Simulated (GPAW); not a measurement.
# ZnSe (Stilleite): convergence and level of theory in optics

Settings are changed, step by step, from a base run on ZnSe (Stilleite).

Method: DFT, LDA, plane-wave PAW (GPAW data sets), scalar-relativistic, RPA, optical limit, in GPAW 26.7.0.

**1. Starting point**

The structure is cubic, space group F-43m (No. 216). The conventional cell has a = 5.668 Å, b = 5.668 Å, c = 5.668 Å, α = 90.00°, β = 90.00°, γ = 90.00°. Nearest to Se lie 4 Zn at 2.45 Å. Nearest to Zn lie 4 Se at 2.45 Å. Farther neighbours and most contacts between anions are not listed.

**2. Ground state**

First the ground state: is it a metal or has it a gap?

This step: DFT, LDA, plane-wave PAW (GPAW data sets), scalar-relativistic, ground state (GPAW 26.7.0).

Contents of gs.py:

```python
from ase import Atoms
from ase.dft.bandgap import bandgap
from gpaw import GPAW, PW, FermiDirac

atoms = Atoms(['Se', 'Zn'],
              cell=[[0.000000000000, 2.833800000000, 2.833800000000],
                    [2.833800000000, 0.000000000000, 2.833800000000],
                    [2.833800000000, 2.833800000000, 0.000000000000]],
              scaled_positions=[[0.750000000000, 0.750000000000, 0.750000000000],
                                [0.000000000000, 0.000000000000, 0.000000000000]],
              pbc=[True, True, True])
atoms.calc = GPAW(mode=PW(500), xc='LDA', kpts={'size': (7, 7, 7), 'gamma': True},
                  occupations=FermiDirac(0.05), maxiter=150, txt='gs.txt')
print('energy (eV)', atoms.get_potential_energy())
print('Fermi level (eV)', atoms.calc.get_fermi_level())
print('valence electrons', atoms.calc.get_number_of_electrons())
print('gap (eV)', bandgap(atoms.calc, output=None)[0])
print('direct gap (eV)', bandgap(atoms.calc, direct=True, output=None)[0])
atoms.calc.write('gs.gpw')
```

On the command line:

```sh
$ OMP_NUM_THREADS=1 python gs.py
```

Numbers of over 12 decimals in the logs are rounded to 6 here.

Log:

```text
__  _  _
 | _ |_)|_||  |
 |__||  | ||/\| - 26.7.0

Versions:
  Python: 3.12.14
  ASE:    3.29.0
  Numpy:  2.5.5
  Scipy:  1.18.1
  Libxc:  7.0.0

Input parameters:
  mode=PW(ecut=500.0),
  kpts=MonkhorstPack(size=(7, 7, 7), gamma=True),
  maxiter=150,
  occupations=Occupations(name='fermi-dirac', width=0.05, fixmagmom=False),
  xc=XC(name='LDA')

Diagonalizing LCAO Hamiltonian
Converting LCAO to pw mode

[...]
|          1 |        -3.075 |     2.000 |
|          2 |        -3.075 |     2.000 |
[...]
|         11 |         9.269 |     0.000 |
|         12 |         9.269 |     0.000 |

Gap: 1.044 eV
Transition (v -> c):
  (s=0, k=0, n=8, [0.00, 0.00, 0.00]) -> (s=0, k=0, n=9, [0.00, 0.00, 0.00])
No difference between direct/indirect transitions

--- standard output ---
energy (eV) -7.437766
Fermi level (eV) 4.104614
valence electrons 18.0
gap (eV) 1.044386
direct gap (eV) 1.044386
[key lines of the parts left out:]
Converged in 9 steps
Free energy:      -7.437766
dipole moment: (-7.137800, -7.137800, -7.137800)  # |e|*Ang
```

Elapsed: 7.9 s, on 1 thread of Arm Neoverse V1, shared host; peak memory 0.13 GiB.

Read-outs, printed or worked out from the files:

- energy: -7.438 eV
- Fermi energy: 4.105 eV
- gap on the k-mesh: 1.044 eV
- direct gap on the mesh: 1.044 eV
- electrons: 18

There is a gap, 1.04 eV on this mesh (points off the mesh can give less), so no carriers' term is needed.

**3. Bands for the response**

At the fixed density, many empty bands are solved on the mesh of the response, since the spectrum sums over them.

This step: DFT, LDA, plane-wave PAW (GPAW data sets), scalar-relativistic, bands at fixed density (GPAW 26.7.0).

Contents of nscf.py:

```python
from ase.dft.bandgap import bandgap
from gpaw import GPAW, FermiDirac

calc = GPAW('gs.gpw').fixed_density(kpts={'size': (12, 12, 12), 'gamma': True}, nbands=39, convergence={'bands': 33},
                                    occupations=FermiDirac(0.001), txt='nscf.txt')
print('gap (eV)', bandgap(calc, output=None)[0])
print('direct gap (eV)', bandgap(calc, direct=True, output=None)[0])
print('top band over the Fermi level (eV)', min(calc.get_eigenvalues(kpt=k)[32] for k in range(len(calc.get_ibz_k_points()))) - calc.get_fermi_level())
calc.write('full.gpw', mode='all')
```

On the command line:

```sh
$ OMP_NUM_THREADS=1 python nscf.py
```

Log:

```text
Diagonalizing LCAO Hamiltonian
Converting LCAO to pw mode
convergence criteria:
- Maximum integral of absolute [eigenst]ate change: 4e-08 eV^2 / valence electron
maximum number of iterations: 150

SCF iterations
|iter     |      energy | eigst |  dens |
|iter:   1||             | +3.55 |       |
|iter:   2||             | +2.31 |       |
|iter:   3||             | +1.42 |       |
[...]
|iter:  26||             | -6.98 |       |
|iter:  27||             | -7.18 |       |
|iter:  28||             | -7.53c|       |
SCF steps: 28
  __  _  _
 | _ |_)|_||  |
 |__||  | ||/\| - 26.7.0

Versions:
  Python: 3.12.14
  ASE:    3.29.0
  Numpy:  2.5.5
  Scipy:  1.18.1
  Libxc:  7.0.0

Input parameters:
  mode=PW(ecut=500.0),
  convergence={'bands': 33},
  gpts=array([21, 21, 21]),
  kpts=MonkhorstPack(size=(12, 12, 12), gamma=True),
  maxiter=150,
  nbands=39,
  occupations=Occupations(name='fermi-dirac', width=0.001, fixmagmom=False),
  parallel={},
  xc=XC(name='LDA')

--- standard output ---
gap (eV) 1.044386
direct gap (eV) 1.044386
top band over the Fermi level (eV) 29.862500
```

Run time: 2.7 min. Hardware: 1 thread; peak memory 0.21 GiB.

**4. Dielectric function, RPA**

Transitions between filled and empty bands, summed over the zone, give the optical response, so mesh, band count and broadening shape it.

The induced potential is part of this response.

This step: DFT, LDA, plane-wave PAW (GPAW data sets), scalar-relativistic, RPA, optical limit (GPAW 26.7.0).

Contents of df.py:

```python
from gpaw.response.df import DielectricFunction

df = DielectricFunction('full.gpw', frequencies={'type': 'nonlinear', 'domega0': 0.03, 'omega2': 8},
                        ecut=50,
                        eta=0.1,
                        nbands=33,
                        txt='df.txt')
for direction in ['x']:
    df.get_dielectric_function(xc='RPA', direction=direction, filename=f'df_{direction}.csv')
```

On the command line:

```sh
$ OMP_NUM_THREADS=1 python df.py
```

Log:

```text
Using integrator: PointIntegrator
NonLinearFrequencyDescriptor(from 0.000 to 52.646 eV, 472 points)
Nonperiodic BCs:  [False False False]
Using integrator: PointIntegrator
NonLinearFrequencyDescriptor(from 0.000 to 52.646 eV, 472 points)
Nonperiodic BCs:  [False False False]

Calculating chi0 body with:
    Ground state adapter containing:
    Number of spins: 1
    Number of kpoints: 1728
    Number of irreducible kpoints: 72
    Number of completely occupied states: 9
    Number of partially occupied states: 9

    Linear response parametrization:
    q_c: [0.0, 0.0, 0.0]
[...]
Calculating chi0 optical extensions with:
    Ground state adapter containing:
    Number of spins: 1
    Number of kpoints: 1728
    Number of irreducible kpoints: 72
    Number of completely occupied states: 9
    Number of partially occupied states: 9

    Linear response parametrization:
    Number of frequency points: 472
    Planewave cutoff: 50.0
    Number of bands: 33
    Number of planewaves: 27
    Broadening (eta): 0.1
Integrating chi0 head and wings.

Symmetries of q_c:
    Direct symmetries (Uq -> q): 24
    Indirect symmetries (TUq -> q): 24
In total 48 allowed symmetries.

72 groups of equivalent kpoints. 95.833333% reduction.

Integral kind: spectral function wings
```

Elapsed: 11 s, on 1 thread; peak memory 0.23 GiB.

This step gave:

| Property | Result |
| --- | --- |
| electronic dielectric constant ε∞, mean over x, y and z (by symmetry where fewer were run) | 7.626 |

The Im ε, E ∥ x has structure finer than the step of the table below, so its rows give means over 0.5 eV, whole bins alone (the curve runs from 0 to 19.9 eV). Peaks (eV: height): 1.77: 3.25, 3.06: 6.70, 3.81: 8.68, 5.22: 14.4, 5.77: 12.1, 7.21: 6.87.

Sum at mesh points, not converged in k; values under the direct gap are tails of Lorentzian lines. Table of Im ε, E ∥ x by photon energy; means over each step:

photon energy (eV), Im ε, E ∥ x and a bar:
```
      0.5        0.1 
      1.0        1.1 ##
      1.5        1.0 ##
      2.0        1.9 #####
      2.5        2.4 ######
      3.0        4.9 ############
      3.5        6.4 ################
      4.0        6.6 #################
      4.5        6.2 ################
      5.0        8.7 ######################
      5.5       11.6 ##############################
      6.0        7.7 ####################
      6.5        4.4 ###########
      7.0        6.3 ################
      7.5        5.5 ##############
      8.0        4.3 ###########
      8.5        3.3 ########
      9.0        2.9 #######
      9.5        2.1 #####
     10.0        2.1 #####
     10.5        1.7 ####
     11.0        1.6 ####
     11.5        1.3 ###
     12.0        1.3 ###
     12.5        1.0 ##
     13.0        1.0 ##
     13.5        0.8 ##
     14.0        0.6 #
     14.5        0.5 #
     15.0        0.5 #
     15.5        0.5 #
     16.0        0.4 #
     16.5        0.4 #
     17.0        0.5 #
     17.5        0.4 #
     18.0        0.3 #
     18.5        0.3 #
     19.0        0.4 #
     19.5        0.4 #
```

**5. Scissors of 0.5 eV**

The gap is opened by hand; the transitions move up and the static response falls.

Edit df.py of step 4 so:

```diff
@@ -6,2 +6,3 @@
                         nbands=33,
+                        eshift=0.5,
                         txt='df.txt')
```

On the command line:

```sh
$ OMP_NUM_THREADS=1 python df.py
```

Log:

```text
Using integrator: PointIntegrator
NonLinearFrequencyDescriptor(from 0.000 to 52.646 eV, 472 points)
Nonperiodic BCs:  [False False False]
Using integrator: PointIntegrator
NonLinearFrequencyDescriptor(from 0.000 to 52.646 eV, 472 points)
Nonperiodic BCs:  [False False False]

Calculating chi0 body with:
    Ground state adapter containing:
    Number of spins: 1
    Number of kpoints: 1728
    Number of irreducible kpoints: 72
    Number of completely occupied states: 9
    Number of partially occupied states: 9

    Linear response parametrization:
    q_c: [0.0, 0.0, 0.0]
[...]
Calculating chi0 optical extensions with:
    Ground state adapter containing:
    Number of spins: 1
    Number of kpoints: 1728
    Number of irreducible kpoints: 72
    Number of completely occupied states: 9
    Number of partially occupied states: 9

    Linear response parametrization:
    Number of frequency points: 472
    Planewave cutoff: 50.0
    Number of bands: 33
    Number of planewaves: 27
    Broadening (eta): 0.1
Integrating chi0 head and wings.

Symmetries of q_c:
    Direct symmetries (Uq -> q): 24
    Indirect symmetries (TUq -> q): 24
In total 48 allowed symmetries.

72 groups of equivalent kpoints. 95.833333% reduction.

Integral kind: spectral function wings
```

Wall time 11 s (1 thread); peak memory 0.23 GiB.

Read-outs, printed or worked out from the files:

- electronic dielectric constant ε∞, mean over x, y and z (by symmetry where fewer were run): 6.887
- main peak of Im epsilon, first axis: 5.740 eV

The Im ε has structure finer than the step of the table below, so its rows give means over 0.5 eV, whole bins alone (the curve runs from 0 to 19.9 eV). Peaks (eV: height): base run 1.77: 3.25, 3.06: 6.70, 3.81: 8.68, 5.22: 14.4, 5.77: 12.1, 7.21: 6.87; scissors of 0.5 eV 2.28: 3.31, 3.55: 6.69, 4.29: 8.71, 5.71: 14.3, 6.23: 12.1, 7.73: 6.84.

The runs together. Im ε against photon energy; means over each step:

```csv
photon energy (eV),base run,scissors of 0.5 eV
0.5,0.120,0.0424
1.0,1.07,0.145
1.5,0.990,1.09
2.0,1.90,1.00
2.5,2.37,1.92
3.0,4.87,2.38
3.5,6.40,4.88
4.0,6.56,6.42
4.5,6.21,6.58
5.0,8.72,6.22
5.5,11.6,8.74
6.0,7.66,11.6
6.5,4.38,7.68
7.0,6.30,4.40
7.5,5.51,6.32
8.0,4.29,5.53
8.5,3.34,4.31
9.0,2.89,3.36
9.5,2.06,2.91
10.0,2.12,2.08
10.5,1.74,2.13
11.0,1.57,1.75
11.5,1.32,1.58
12.0,1.26,1.33
12.5,1.01,1.28
13.0,0.958,1.02
13.5,0.814,0.965
14.0,0.616,0.820
14.5,0.529,0.621
15.0,0.494,0.533
15.5,0.453,0.497
16.0,0.411,0.457
16.5,0.432,0.414
17.0,0.499,0.437
17.5,0.363,0.502
18.0,0.342,0.366
18.5,0.349,0.346
19.0,0.425,0.352
19.5,0.374,0.428
```

ε∞ goes from 7.63 to 6.89, at about the same cost with the bands' step included (this step alone took 11 s, against 11 s).

**6. Bootstrap kernel with scissors of 1.5 eV**

A long-range kernel whose strength is iterated with ε.

This step: DFT, LDA, plane-wave PAW (GPAW data sets), scalar-relativistic, linear-response TDDFT with the bootstrap kernel, optical limit (GPAW 26.7.0).

Contents of df.py:

```python
from gpaw.response.df import DielectricFunction

df = DielectricFunction('full.gpw', frequencies={'type': 'nonlinear', 'domega0': 0.03, 'omega2': 8},
                        ecut=50,
                        eta=0.1,
                        nbands=33,
                        eshift=1.5,
                        txt='df.txt')
for direction in ['x']:
    df.get_dielectric_function(xc='Bootstrap', direction=direction, filename=f'df_{direction}.csv')
```

On the command line:

```sh
$ OMP_NUM_THREADS=1 python df.py
```

Log:

```text
Using integrator: PointIntegrator
NonLinearFrequencyDescriptor(from 0.000 to 52.646 eV, 472 points)
Nonperiodic BCs:  [False False False]
Using integrator: PointIntegrator
NonLinearFrequencyDescriptor(from 0.000 to 52.646 eV, 472 points)
Nonperiodic BCs:  [False False False]

Calculating chi0 body with:
    Ground state adapter containing:
    Number of spins: 1
    Number of kpoints: 1728
    Number of irreducible kpoints: 72
    Number of completely occupied states: 9
    Number of partially occupied states: 9

    Linear response parametrization:
    q_c: [0.0, 0.0, 0.0]
[...]
Calculating chi0 optical extensions with:
    Ground state adapter containing:
    Number of spins: 1
    Number of kpoints: 1728
    Number of irreducible kpoints: 72
    Number of completely occupied states: 9
    Number of partially occupied states: 9

    Linear response parametrization:
    Number of frequency points: 472
    Planewave cutoff: 50.0
    Number of bands: 33
    Number of planewaves: 27
    Broadening (eta): 0.1
Integrating chi0 head and wings.

Symmetries of q_c:
    Direct symmetries (Uq -> q): 24
    Indirect symmetries (TUq -> q): 24
In total 48 allowed symmetries.

72 groups of equivalent kpoints. 95.833333% reduction.

Integral kind: spectral function wings
```

It took 11 s on 1 thread; peak memory 0.23 GiB.

Numbers from this step:

| Item | Value |
| --- | --- |
| electronic dielectric constant ε∞, mean over x, y and z (by symmetry where fewer were run) | 6.680 |
| main peak of Im epsilon, first axis | 6.669 eV |

The Im ε has structure finer than the step of the table below, so its rows give means over 0.5 eV, whole bins alone (the curve runs from 0 to 19.9 eV). Peaks (eV: height): base run 1.77: 3.25, 3.06: 6.70, 3.81: 8.68, 5.22: 14.4, 5.77: 12.1, 7.21: 6.87; bootstrap kernel with scissors of 1.5 eV 2.55: 3.02, 3.26: 4.80, 4.52: 10.6, 5.08: 11.6, 6.66: 17.0, 8.52: 6.17.

The runs together. Im ε against photon energy; means over each step:

```csv
photon energy (eV),base run,bootstrap kernel with scissors of 1.5 eV
0.5,0.120,0.0219
1.0,1.07,0.0489
1.5,0.990,0.0933
2.0,1.90,0.233
2.5,2.37,1.59
3.0,4.87,1.57
3.5,6.40,2.82
4.0,6.56,3.75
4.5,6.21,7.77
5.0,8.72,9.39
5.5,11.6,7.98
6.0,7.66,8.00
6.5,4.38,11.8
7.0,6.30,10.7
7.5,5.51,6.01
8.0,4.29,4.13
8.5,3.34,5.95
9.0,2.89,4.70
9.5,2.06,3.72
10.0,2.12,2.87
10.5,1.74,2.53
11.0,1.57,1.82
11.5,1.32,1.91
12.0,1.26,1.58
12.5,1.01,1.44
13.0,0.958,1.22
13.5,0.814,1.17
14.0,0.616,0.945
14.5,0.529,0.895
15.0,0.494,0.763
15.5,0.453,0.582
16.0,0.411,0.503
16.5,0.432,0.473
17.0,0.499,0.438
17.5,0.363,0.400
18.0,0.342,0.425
18.5,0.349,0.488
19.0,0.425,0.355
19.5,0.374,0.338
```

ε∞ goes from 7.63 to 6.68, at about the same cost with the bands' step included (this step alone took 11 s, against 11 s). Kernel and scissors change together here, so their effects are mixed.

(Part 1 of 2 ends here.)

[Machine, clock and banner lines and Python warnings are left out of the logs.]

[Logs are printed without paths, hosts, clocks, repeated set-up lines and the standing remarks that a program may print on its own settings, such as how far it seeks lower states.]

[Hosts, paths, dates, database ids (printed as entryN), source tags and the programs' standing remarks are cut or masked in the printed files.]
